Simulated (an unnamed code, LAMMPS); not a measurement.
# A frame of amorphous polyacrylonitrile (as short chains C14N4H18) from 540 K (108 atoms) under strain: runs compared

How stiff is a frame of amorphous polyacrylonitrile (as short chains C14N4H18) from 540 K (108 atoms), and how do its levels respond to strain?

Computed with the unnamed code: Kohn-Sham DFT, PBE+D4, PAW (set soft_2), plane waves.

## 1. The cell as built

The cell holds 108 atoms: 42 C, 12 N and 54 H. Its edges and angles: a = 10.877 Å, b = 10.877 Å, c = 10.877 Å, α = 90.0°, β = 90.0°, γ = 90.0°. 3 polyacrylonitrile chains of 4 units with methyl end groups placed at random, at 0.938 g/cm³; overlaps pushed apart, then 20 ps at 800 K with MMFF94 bonds, angles, torsions, charges and radii (Halgren, J. Comput. Chem. 17, 490 (1996)) in harmonic and 12-6 forms. Snapshot after 30 ps at 540 K and fixed volume.

What the set-up can't give: The network of contacts between molecules at the start is that of the classical potential that made the cell, and needn't be the one that DFT or experiment would give. The Brillouin zone is sampled at Γ only.

## 2. The reference run

The reference is a single point at the end of the relaxation.

Every strained cell starts from the geometry of this run, and its atoms are relaxed with the cell held.

Its input, with most atom lines left out:

```yaml
crystal:
  lattice:
    - [10.41274, 0.10731, 0.42428]
    - [0.10731, 9.88015, -0.40506]
    - [0.42428, -0.40506, 11.07376]
  atoms:
    - { symbol: C, position: [0.63435, 0.75045, 0.24787] }
    - { symbol: C, position: [0.60602, 0.65663, 0.13847] }
    - { symbol: C, position: [0.63377, 0.50586, 0.15801] }
    - { symbol: C, position: [0.65982, 0.42897, 0.04092] }
    - { symbol: "N", position: [0.68062, 0.3705, 0.94621] }
    - { symbol: C, position: [0.52453, 0.44069, 0.23457] }
    - { symbol: C, position: [0.57097, 0.33479, 0.31814] }
    [... atom lines 8 to 108 left out ...]
kpoints:
  mp_grid: { grid: [1, 1, 1] }
hamiltonian:
  xc: pbe
  dispersion: d4
scf:
  occupations: { method: fixed }
output:
  forces: true
  stress: true
  populations: intrinsic
  dos:
    method: { smearing: { sigma: 0.1 } }
    de: 0.1
    projected: { site_lists: { C: [C], H: [H], "N": ["N"] } }
  eigenvalues: true
  write_density: true
  write_potential: true
  volumetric_format: npy
  elf: true
```

```
free energy per atom   : -148.2533 eV/atom
r.m.s. force component : 0.00388 eV/Å
pressure               : 0.001477 GPa
```

Filled and empty levels are parted by 6.13 eV (at Γ alone); a semilocal functional tends to put such gaps too low. In a disordered cell it changes from sample to sample, and tail or defect levels can set it.

## 3. The runs

Each row is one run, on 4 threads of AMD EPYC 9R45, shared host. The free energy is the program's total, comparable only between runs with the same functional, potentials and atoms.

```
                                 run  atoms    outcome  ionic steps, all passes  free energy (eV)     time  host memory (GiB)
           Single point at the start    108  converged                        -        -16003.707    2.9 s                1.2
              Cell and atoms relaxed    108  converged                       47        -16011.359  2.3 min                1.2
Single point at the relaxed geometry    108  converged                        -        -16011.359    4.5 s                1.2
                         Volume -3 %    108  converged                        5        -16011.335     19 s                1.2
                         Volume +3 %    108  converged                        5        -16011.337     18 s                1.3
                         Volume -6 %    108  converged                        5        -16011.252     19 s                1.2
                         Volume +6 %    108  converged                        6        -16011.286     22 s                1.3
                        Volume -10 %    108  converged                        6        -16011.039     22 s                1.2
            Stretched by 1 % along x    108  converged                        5        -16011.360     18 s                1.3
           Compressed by 1 % along x    108  converged                        4        -16011.354     14 s                1.2
                Sheared by 2 % in xy    108  converged                        6        -16011.360     22 s                1.3
```

In some runs the program notes that the exchange-correlation potential is rough where the density is thin and the SCF threshold is loose for the stress.

## 4. Pressure against volume

Atoms are relaxed at each volume, in the scaled cell.

```
volume change (%)  volume (Å³/atom)  energy change (meV/atom)  pressure (GPa)  largest move on relaxing (Å)  bonds  gap (eV)
              -10             9.463                      2.96            1.10                          0.30    105                6.04
               -6             9.884                      0.99            0.48                          0.16    105                6.08
               -3            10.199                      0.22            0.17                          0.08    105                6.11
               +0            10.515                      0.00            0.00                             -    105                6.13
               +3            10.830                      0.21           -0.12                          0.08    105                6.14
               +6            11.146                      0.68           -0.30                          0.17    105                6.15
```

## 5. Uniaxial strain and shear

Stress (GPa, compression positive) less that of the relaxed cell, atoms relaxed:

```
                   strain      xx      yy      zz      xy  energy change (meV/atom)
 stretched by 1 % along x  -0.091  -0.040  -0.047   0.005                     -0.01
compressed by 1 % along x   0.099   0.019   0.009  -0.004                      0.04
     sheared by 2 % in xy   0.022  -0.011  -0.016  -0.044                      0.00
```

## 6. Outcome

The bulk modulus, from the slope of pressure against ln V over the three points nearest the relaxed volume, is 4.96 GPa; between neighbouring points the slope runs 14, 9.6, 5.7, 4.2 and 6.2 GPa from the smallest volume up, without a steady fall, so no pressure derivative is given. The curvature of the energy over the same three points gives 7.25 GPa instead, so stress and energy disagree and the modulus is uncertain by that much. The gap goes from 6.04 eV at the smallest volume to 6.15 eV at the largest, +0.7 eV per unit of ln V by a straight line, on the run's k-points. In the Cartesian axes of the cell, finite differences give C11 = 9.50, C12 = 2.98, C13 = 2.80 and C66 = 2.21 GPa (the shear of 2 % is the engineering strain, εxy = 0.01). The mean of C11, C12 and C13, which equals the bulk modulus in a cubic or isotropic solid, is 5.09 GPa: it agrees with the bulk modulus within 10 %. For an isotropic solid C66 would equal (C11 − C12)/2 = 3.26 GPa; so small a sample needn't be isotropic, and C66 rests on one shear. With the bulk modulus and C66 as K and G, Young's modulus would be about 5.8 GPa and Poisson's ratio 0.31.

Caveats: Strains are finite and relaxations stop at the force tolerance of the input, which can leave moduli too stiff; they are those of a static cell at zero temperature. Volumes are changed with the cell's shape held, so in an anisotropic solid the modulus lies over the one under free hydrostatic load. The program notes that the SCF threshold of the relaxations is loose for the stress. The cell edges changed by -4, -9 and +2 % with the Γ point alone; in so small a cell a change of shape can follow the discrete levels, so shape, energy gain and any gap at the end may be artefacts of the sampling.

The DFT runs together took 5 min of wall time.

[Logs are printed without paths, hosts, clocks, repeated set-up lines and the standing remarks that a program may print on its own settings, such as how far it seeks lower states.]

[Hosts, paths, dates, database ids (printed as entryN), source tags and the programs' standing remarks are cut or masked in the printed files.]

[The MMFF94 radii named for the starting cell were scaled by 0.96; in molecules described by MMFF94, hydrogen bound to N, O or S took a small fixed 12-6 site in their place.]
